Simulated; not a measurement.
**Formation energy and levels of the vacancy V_B in BP (F-43m)**

Aim: at which Fermi levels does V_B in BP (F-43m) change its charge? The model is a cell of 54 host atoms with 1 B taken out.

Calculated with an electronic-structure code; place-levels on r2SCAN runs: charge-transition levels and formation energies with image-charge correction and potential alignment at the atomic sites; PAW set soft_1.

### Step 1. Set-up

The cell holds 53 atoms: 26 B and 27 P. Its edges and angles: a = 9.334 Å, b = 9.334 Å, c = 9.334 Å, α = 60.0°, β = 60.0°, γ = 60.0°. It derives from BP (space group F-43m). Nearest the centre at fractional (0.667, 0.333, 0.667): P22 at 1.91 Å, P40 at 1.91 Å, P24 at 1.91 Å, P28 at 1.91 Å, B5 at 3.11 Å, B37 at 3.11 Å, B9 at 3.11 Å, B41 at 3.11 Å.

The host's dielectric constants go in as inputs: 9.31 for the electrons alone, 9.42 with the ions, computed on the host (DFPT, PBEsol, on the r2SCAN cell), and a cell off the functional's own equilibrium shifts the ionic part.

The relaxed host is scaled by −3.0 % along all axes; the dielectric constants are those of the unstrained host.

The cell's shortest repeat is 9.3 Å.

### Step 2. What was run first

Levels follow from differences of total energies between charge states, each relaxed by itself.

Random displacements of about 0.05 Å break the site symmetry at the start, so that the relaxation can reach a distorted minimum if there is one. Forces are taken on a 2×2×2 shifted mesh. The cell holds 3 electrons more than the neutral one, with a uniform background that keeps it neutral on the whole.

The sampling was tested on the host first: at the k-points planned (1x1x1 shifted 0.25 0.25 0.25) its energy lies 0.164 eV an atom from the dense-mesh value, so the final energies take a denser sampling.

One of the inputs; charge, spin and start change from state to state.

qm3.relax/input.yaml

```yaml
crystal:
  lattice:
    - [0.0, 6.60041954, 6.60041954]
    - [6.60041954, 0.0, 6.60041954]
    - [6.60041954, 6.60041954, 0.0]
  atoms:
    - { symbol: B, position: [0.0, 0.0, 0.0] }
    - { symbol: P, position: [0.25, 0.25, 0.25] }
[... 2 atom lines left out ...]
    - { symbol: B, position: [0.0, 0.0, 0.66666667] }
[... 3 atom lines left out ...]
    - { symbol: B, position: [0.0, 0.33333333, 0.33333333] }
[... 1 atom line left out ...]
    - { symbol: B, position: [0.0, 0.33333333, 0.66666667] }
[... 10 atom lines left out ...]
    - { symbol: P, position: [0.58333333, 0.25, 0.58333333] }
[... 1 atom line left out ...]
    - { symbol: P, position: [0.58333333, 0.25, 0.91666667] }
    - { symbol: B, position: [0.33333333, 0.33333333, 0.0] }
    - { symbol: P, position: [0.58333333, 0.58333333, 0.25] }
[... 1 atom line left out ...]
    - { symbol: P, position: [0.58333333, 0.58333333, 0.58333333] }
    - { symbol: B, position: [0.33333333, 0.33333333, 0.66666667] }
[... 5 atom lines left out ...]
    - { symbol: B, position: [0.33333333, 0.66666667, 0.66666667] }
[... 1 atom line left out ...]
    - { symbol: B, position: [0.66666667, 0.0, 0.0] }
[... 2 atom lines left out ...]
    - { symbol: P, position: [0.91666667, 0.25, 0.58333333] }
    - { symbol: B, position: [0.66666667, 0.0, 0.66666667] }
    - { symbol: P, position: [0.91666667, 0.25, 0.91666667] }
    - { symbol: B, position: [0.66666667, 0.33333333, 0.0] }
    - { symbol: P, position: [0.91666667, 0.58333333, 0.25] }
    - { symbol: B, position: [0.66666667, 0.33333333, 0.33333333] }
    - { symbol: P, position: [0.91666667, 0.58333333, 0.58333333] }
[... 3 atom lines left out ...]
    - { symbol: B, position: [0.66666667, 0.66666667, 0.33333333] }
[... 1 atom line left out ...]
    - { symbol: B, position: [0.66666667, 0.66666667, 0.66666667] }
    - { symbol: P, position: [0.91666667, 0.91666667, 0.91666667] }
  host:
    repeats: [3, 3, 3]
    atoms:
      - { symbol: B, position: [0.0, 0.0, 0.0] }
      - { symbol: P, position: [0.75, 0.75, 0.75] }
total_charge: -3
basis:
  ecutwfc: 500
  xc_grid: 2
hamiltonian:
  xc: r2scan
  pseudopotentials: { kind: paw, paw: { folder: soft_1 } }
kpoints:
  mp_grid: { grid: [2, 2, 2], shift: [0.5, 0.5, 0.5] }
scf:
  occupations: { method: fixed }
  max_iter: 60
output:
  forces: true
  charged_corrections:
    epsilon: 9.31
    static_epsilon: 9.42
    defect_position: [0.666667, 0.333333, 0.666667]
relax:
  f_tol: 0.02
  max_steps: 80
  random_displacement: { amplitude: 0.05, seed: 2817 }
checkpoint:
  write: "../qm3.relax.run"
  compress: false
  write_wavefunctions: true
  write_every: 100000
```

The run is started by

```console
dft run input.yaml --threads 4 --pin off --max-ram 7536MiB --backend cpu --events-out ev --progress --plain --runs-dir out
```

The run of this state that the levels use, under r2SCAN:

qm3.point/input.yaml

```yaml
crystal:
  checkpoint: "../qm3.relax.run"
  host: checkpoint
total_charge: -3
basis:
  ecutwfc: 500
  xc_grid: 2
hamiltonian:
  xc: r2scan
  pseudopotentials: { kind: paw, paw: { folder: soft_1 } }
kpoints:
  mp_grid: { grid: [2, 2, 2], shift: [0.5, 0.5, 0.5] }
scf:
  occupations: { method: fixed }
  max_iter: 60
output:
  forces: true
  eigenvalues: true
  charged_corrections:
    epsilon: 9.31
    static_epsilon: 9.42
    defect_position: [0.666667, 0.333333, 0.666667]
  eigenstates: { localisation: true }
  populations: true
checkpoint:
  read: "../qm3.relax.run"
  write: "../qm3.point.run"
  compress: false
  write_wavefunctions: false
  write_every: 100000
```

Relaxations under r2SCAN at a 2×2×2 shifted mesh; times on 4 threads of Arm Neoverse V1, shared host:

| charge | moment (μB) | occupations | outcome | steps | largest displacement against the far atoms (Å) | time |
| --- | --- | --- | --- | --- | --- | --- |
| −3 | 0 | fixed | converged | 5 | 0.18 | 2.3 min |
| −2 | 1 | fixed | converged | 6 | 0.14 | 7.6 min |
| −1 | 0 | fixed | converged | 5 | 0.14 | 2.5 min |
| 0 | 1 | fixed | converged | 12 | 0.06 | 12 min |
| +1 | 0 | fixed | converged | 7 | 0.03 | 2.6 min |
| −3 | 2 | fixed | converged | 8 | 0.14 | 9.7 min |
| −1 | 2 | fixed | converged | 5 | 0.08 | 5 min |
| +1 | 2 | fixed | converged | 6 | 0.03 | 5.9 min |

Single points under r2SCAN at a 2×2×2 shifted mesh; times on 4 threads of Arm Neoverse V1, shared host:

```
charge  moment (μB)  occupations    outcome  time
    −3            0        fixed  converged  22 s
    −2            1        fixed  converged  51 s
    −1            0        fixed  converged  24 s
     0            1        fixed  converged  55 s
    +1            0        fixed  converged  33 s
    −3            2        fixed  converged  50 s
    −1            2        fixed  converged  56 s
    +1            2        fixed  converged  49 s
```

Distances (Å) from the ideal centre to the nearest atoms after relaxation with r2SCAN:

| charge | moment (μB) | 1. | 2. | 3. | 4. | 5. | 6. |
| --- | --- | --- | --- | --- | --- | --- | --- |
| −3 | 0 | P 1.73 | P 1.75 | P 1.75 | P 1.76 | B 3.08 | B 3.08 |
| −3 | 2 | P 1.76 | P 1.77 | P 1.79 | P 1.79 | B 3.06 | B 3.07 |
| −2 | 1 | P 1.77 | P 1.78 | P 1.78 | P 1.80 | B 3.06 | B 3.07 |
| −1 | 0 | P 1.80 | P 1.80 | P 1.81 | P 1.83 | B 3.03 | B 3.04 |
| −1 | 2 | P 1.83 | P 1.83 | P 1.83 | P 1.83 | B 3.09 | B 3.09 |
| 0 | 1 | P 1.85 | P 1.85 | P 1.86 | P 1.87 | B 3.07 | B 3.08 |
| +1 | 0 | P 1.89 | P 1.89 | P 1.89 | P 1.93 | B 3.09 | B 3.09 |
| +1 | 2 | P 1.89 | P 1.89 | P 1.89 | P 1.90 | B 3.08 | B 3.08 |

### Step 3. place-levels, r2SCAN

A charged cell interacts with its images and the background, and its potential has another zero than the host's. place-levels removes the first by a point-charge model, screened by the static dielectric constant since the ions have relaxed around the charge, and the second by comparing potentials at atoms far from the defect.

The host is a run of the defect-free crystal in the same cutoffs, grids and k-points, so that basis and sampling errors cancel in part in the differences. The host is run in a cell of 2 atoms on a matching mesh. Its band edges are searched through the zone by a band path, so the gap is smaller than, or equal to, that on the mesh. Chemical potentials are energies per atom of B (alpha-rhombohedral (B12)), run with the same functional and cutoff.

levels.point.yaml

```yaml
host:
  run: host.point.run
states: [qm3.point.run, qm2_M1.point.run, qm1.point.run, q0_M1.point.run, qp1.point.run, qm3_M2.point.run, qm1_M2.point.run, qp1_M2.point.run]
geometry_from:
  qm3.point.run: qm3.relax.run
  qm2_M1.point.run: qm2_M1.relax.run
  qm1.point.run: qm1.relax.run
  q0_M1.point.run: q0_M1.relax.run
  qp1.point.run: qp1.relax.run
  qm3_M2.point.run: qm3_M2.relax.run
  qm1_M2.point.run: qm1_M2.relax.run
  qp1_M2.point.run: qp1_M2.relax.run
  host.point.run: host.relax.run
chemical_potentials:
  B:
    energy: -156.554104
    dataset: <sha256 of the dataset>
epsilon: 9.31
static_epsilon: 9.42
vertical:
  - { from: qm3.point.run, to: qm3.point_neutral.run }
  - { from: qm2_M1.point.run, to: qm2_M1.point_neutral.run }
  - { from: qm1.point.run, to: qm1.point_neutral.run }
  - { from: qp1.point.run, to: qp1.point_neutral.run }
  - { from: qm3_M2.point.run, to: qm3_M2.point_neutral.run }
  - { from: qm1_M2.point.run, to: qm1_M2.point_neutral.run }
  - { from: qp1_M2.point.run, to: qp1_M2.point_neutral.run }
```

The run is started by

```console
dft place-levels levels.point.yaml -- --threads 4 --pin off --max-ram 7536MiB
```

Numbers of over 12 decimals in the logs are rounded to 6 here.

The program printed:

```text
[... repeated set-up lines and file paths are left out, and long positions are rounded to six places ...]
(+1/0) 0.165 eV above the valence edge, 1.103 eV under the conduction edge
(0/-1) 0.678 eV above the valence edge, 0.590 eV under the conduction edge
(-1/-2) 1.319 eV above the valence edge (+1.402 eV without the band-filling correction), in the conduction band; not on the lower envelope
(-2/-3) 1.268 eV above the valence edge (+2.000 eV without the band-filling correction), 0.000 eV under the conduction edge; not on the lower envelope
(-1/-3) 1.294 eV above the valence edge (+1.701 eV without the band-filling correction), in the conduction band: charges between them are lowest nowhere
formation energy of charge +1: +3.752 eV with the Fermi level at the valence edge
formation energy of charge 0: +3.917 eV with the Fermi level at the valence edge
formation energy of charge -1: +4.595 eV with the Fermi level at the valence edge
formation energy of charge -2: +5.915 eV with the Fermi level at the valence edge
formation energy of charge -3: +7.183 eV with the Fermi level at the valence edge
vertical -3 to 0: no energy, since no alignment is typed
  the change from vertical[0].from (qm3.point.run) to vertical[0].to (qm3.point_neutral.run): by its potential at epsilon 9.31 it stands at 0.634 0.303 0.634, with an rms radius of about 2.5 Å (1.4 1.5 1.4 Å across the planes of the cell's vectors); [...]
vertical -2 to 0: no energy, since no alignment is typed
  the change from vertical[1].from (qm2_M1.point.run) to vertical[1].to (qm2_M1.point_neutral.run): by its potential at epsilon 9.31 it stands at 0.628 0.297 0.629, with an rms radius of about 2.4 Å (1.4 1.4 1.4 Å across the planes of the cell's vectors); [...]
vertical -1 to 0: no energy, since no alignment is typed
[...]
of vertical[0].from (qm3.point.run): it parts from the run at its places by a charge that spreads by about 1.5 Å along one vector (1.3 Å or more is wide), by its potential at epsilon 9.31, taken for that of held ions (one typed too small widens it), where [...]
  of vertical[0].to (qm3.point_neutral.run): band_overlap_at_count; stability_check_not_made
  of vertical[1].from (qm2_M1.point.run): band_overlap_at_count; stability_check_not_made; of the run under geometry_from: band_overlap_at_count; [...]
  of vertical[1].to (qm2_M1.point_neutral.run): band_overlap_at_count; stability_check_not_made
  of vertical[2].from (qm1.point.run): band_overlap_at_count; of the run under geometry_from: band_overlap_at_count; [...]
  of vertical[2].to (qm1.point_neutral.run): band_overlap_at_count; stability_check_not_made
  of vertical[3].from (qp1.point.run): it parts from the run at its places by a charge that spreads by about 1.5 Å along one vector (1.3 Å or more is wide), by its potential at epsilon 9.31, taken for that of held ions (one typed too small widens it), where [...]
  of vertical[3].to (qp1.point_neutral.run): band_overlap_at_count; stability_check_not_made
  of vertical[4].from (qm3_M2.point.run): its moments are held at its close (magnetization.spin_locking), by a field of 0.376 eV a Bohr magneton, and its energy and levels are of the state that this holds: a run that lets them go can end lower; [...]
  of vertical[4].to (qm3_M2.point_neutral.run): band_overlap_at_count; stability_check_not_made
  of vertical[5].from (qm1_M2.point.run): stability_check_not_made; [...]
  of vertical[5].to (qm1_M2.point_neutral.run): band_overlap_at_count; stability_check_not_made
  of vertical[6].from (qp1_M2.point.run): its moments are held at its close (magnetization.spin_locking), by a field of 0.138 eV a Bohr magneton, and its energy and levels are of the state that this holds: a run that lets them go can end lower; [...]
  of vertical[6].to (qp1_M2.point_neutral.run): it set out from the moments of a save, which an earlier run chose (saved_moments_taken); band_overlap_at_count; stability_check_not_made
```

Elapsed: 0.93 s, on 4 threads of Arm Neoverse V1, shared host.

Levels between the charges placed, in eV above the valence top:

|  | gap (eV) | (+1/0) | (0/−1) | (−1/−2) | (−2/−3) |
| --- | --- | --- | --- | --- | --- |
| r2SCAN | 1.27 | 0.17 | 0.68 | 1.32 | 1.27 |

Corrections by state:

```
charge  moment (μB)  image terms and alignment (eV)  band filling (eV)  ε used  over the lowest of its charge, as the program ranks them, band filling apart (eV)
    +1          0.0                          -0.076                  -    9.42                                                                              0.000
     0          1.0                           0.000                  -       -                                                                              0.000
    −1          2.0                           0.445                  -    9.42                                                                              0.000
    −2          1.0                           1.310             -0.083    9.42                                                                              0.000
    −3          0.0                           2.597             -0.815    9.42                                                                              0.000
    +1          2.0                          -0.066                  -    9.42                                                                              0.498
    −1          0.0                           0.451                  -    9.42                                                                              0.108
    −3          2.0                           2.491                  -    9.42                                                                              0.603
```

The charged structures listed were also run neutral, and place-levels reads from each pair, by the potential or the spins, how wide the charge is by which they differ; that can be the carrier of either run.

```
charge  rms radius (Å)  spread where it is widest against the cell (Å)  wide from (Å)  reading
    +1             2.3                                            1.45           1.32     wide
    −1             2.9                                            1.78           1.32     wide
    −2             2.4                                            1.42           1.32     wide
    −3             2.5                                            1.48           1.32     wide
```

The neutral runs of these pairs need not share the spin of the lowest neutral state, and very wide values only mean spread over the cell.

From the program's caveats on the states, each cut to its opening words:

- charge +1, −3, +1 (2 μB): it parts from the run at its places by a charge that spreads by about 1.5 Å along one vector (1.3 Å or more is wide), by its potential at epsilon 9.31, taken [...]
- charge +1: its alignment with the host at atomic sites is doubtful: the mean over the far sites moves by -0.1962 eV from their farther parts to their nearer, more than [...]
- charge 0 (1 μB): its alignment with the host at atomic sites is doubtful: the mean over the far sites moves by -0.0591 eV from their farther parts to their nearer, more than [...]
- charge 0 (1 μB), −2 (1 μB), +1 (2 μB), −1, −3 (2 μB): filled levels lie above empty ones at the fixed electron count
- charge 0 (1 μB), −1 (2 μB), −2 (1 μB), +1 (2 μB), −3 (2 μB): flagged: stability check not made
- charge −1 (2 μB), −3 (2 μB): it parts from the run at its places by a charge that spreads by about 1.8 Å along one vector (1.3 Å or more is wide), by its potential at epsilon 9.31, taken [...]
- charge −1 (2 μB): its alignment with the host at atomic sites is doubtful: the mean over the far sites moves by +0.0600 eV from their farther parts to their nearer, more than [...]
- charge −2 (1 μB), −1: it parts from the run at its places by a charge that spreads by about 1.4 Å along one vector (1.3 Å or more is wide), by its potential at epsilon 9.31, taken [...]
- charge −2 (1 μB): a band-filling correction moves a carrier to the host's band edge, which changes its energy by -0.083 eV
- charge −2 (1 μB): its alignment with the host at atomic sites is doubtful: the mean over the far sites moves by +0.1739 eV from their farther parts to their nearer, more than [...]
- charge −3: a band-filling correction moves a carrier to the host's band edge, which changes its energy by -0.815 eV
- charge −3: its alignment with the host at atomic sites is doubtful: the mean over the far sites moves by +0.2747 eV from their farther parts to their nearer, more than [...]
- charge +1 (2 μB): its alignment with the host at atomic sites is doubtful: the mean over the far sites moves by -0.1481 eV from their farther parts to their nearer, more than [...]
- charge +1 (2 μB): its moments are held at its close (magnetization.spin_locking), by a field of 0.138 eV a Bohr magneton, and its energy and levels are of the state that this [...]

The host's formation energy from the elements is -0.430 eV per atom at this strain; it sets how far the chemical potentials can move.

Limit set by the element alone; other compounds of these elements are not counted. Chemical potentials from the elements' reference states: B 0.00 eV, P -0.86 eV. Formation energy by charge state (B-rich; gap 1.27 eV):

| charge | at valence top (eV) | at conduction bottom (eV) | correction included (eV) |
| --- | --- | --- | --- |
| +1 | 3.75 | 5.02 | -0.08 |
| 0 | 3.92 | 3.92 | 0.00 |
| −1 | 4.60 | 3.33 | 0.45 |
| −2 | 5.91 | 3.38 | 1.23 |
| −3 | 7.18 | 3.38 | 1.78 |

Fermi level (eV), lowest formation energy (eV) and a bar from the least value:
```
     0.00       3.75 ######################
     0.12       3.87 ###########################
     0.23       3.92 ##############################
     0.35       3.92 ##############################
     0.46       3.92 ##############################
     0.58       3.92 ##############################
     0.69       3.90 #############################
     0.81       3.79 #######################
     0.92       3.67 ##################
     1.04       3.56 ############
     1.15       3.44 ######
     1.27       3.33
```

Limit set by the element alone; other compounds of these elements are not counted. Chemical potentials from the elements' reference states: P 0.00 eV, B -0.86 eV. Formation energy by charge state (P-rich; gap 1.27 eV):

| charge | at valence top (eV) | at conduction bottom (eV) | correction included (eV) |
| --- | --- | --- | --- |
| +1 | 2.89 | 4.16 | -0.08 |
| 0 | 3.06 | 3.06 | 0.00 |
| −1 | 3.74 | 2.47 | 0.45 |
| −2 | 5.06 | 2.52 | 1.23 |
| −3 | 6.32 | 2.52 | 1.78 |

```tsv
Fermi level (eV)	lowest formation energy (eV)
0.00	2.89
0.12	3.01
0.23	3.06
0.35	3.06
0.46	3.06
0.58	3.06
0.69	3.04
0.81	2.93
0.92	2.81
1.04	2.70
1.15	2.58
1.27	2.47
```

### Step 4. What came out

```json
{
  "gap of the host": "1.27 eV (r2SCAN)",
  "level (plus 1/0)": "0.17 eV above the valence top",
  "level (0/minus 1)": "0.68 eV above the valence top",
  "level (minus 1/minus 2)": "1.32 eV above the valence top, past the conduction bottom, not a change between lowest states (1.40 eV above the valence top without the band-filling term)",
  "level (minus 2/minus 3)": "1.27 eV above the valence top, at the conduction bottom, not a change between lowest states (2.00 eV above the valence top without the band-filling term)",
  "lowest of the charges placed, just above the valence top (0.02 eV)": "+1",
  "lowest of the charges placed, just below the conduction bottom (0.02 eV)": "−1",
  "lowest formation energy at mid-gap of the charges run, B-rich": "3.92 eV",
  "lowest formation energy at mid-gap of the charges run, P-rich": "3.06 eV"
}
```

Of the charges placed (−3, −2, −1, 0 and +1), the lowest changes at 0.17 eV (+1/0) and 0.68 eV (0/−1) above the valence top, in a gap of 1.27 eV. Charges above +1 were not placed, so these runs say nothing of levels that involve them. States placed: +1 at 0 μB and 2 μB; 0 at 1 μB; −1 at 2 μB and 0 μB; −2 at 1 μB; −3 at 0 μB and 2 μB. Other spin states or structures, where not listed, weren't placed. The program finds carriers beyond a band edge of the host and adds a band-filling term at charge −3 (-0.81 eV) and −2 (-0.08 eV); steps to such a charge show no bound level, and a defect level inside a band would be read the same way. Corrections reach 2.6 eV, so the cell is small for these charges and their levels are rough. The program doubts the alignment of potentials for at least one state, a sign that the cell is small. Keep in mind: r2SCAN makes the gap too small and tends to spread out bound carriers.

[Logs are printed without paths, hosts, clocks, repeated set-up lines and the standing remarks that a program may print on its own settings, such as how far it seeks lower states.]

[Hosts, paths, dates, database ids (printed as entryN), source tags and the programs' standing remarks are cut or masked in the printed files.]

[Where a table of states has a column of steps, it counts the stored structures, which are thinned; the runs took as many ionic steps or more.]

[A defect's name tells the site on which it was built; relaxed atoms can leave that site.]

[For some hosts the program warned that the k-mesh of the response run may be too coarse for force constants and the static dielectric constant; such warnings are not shown here.]
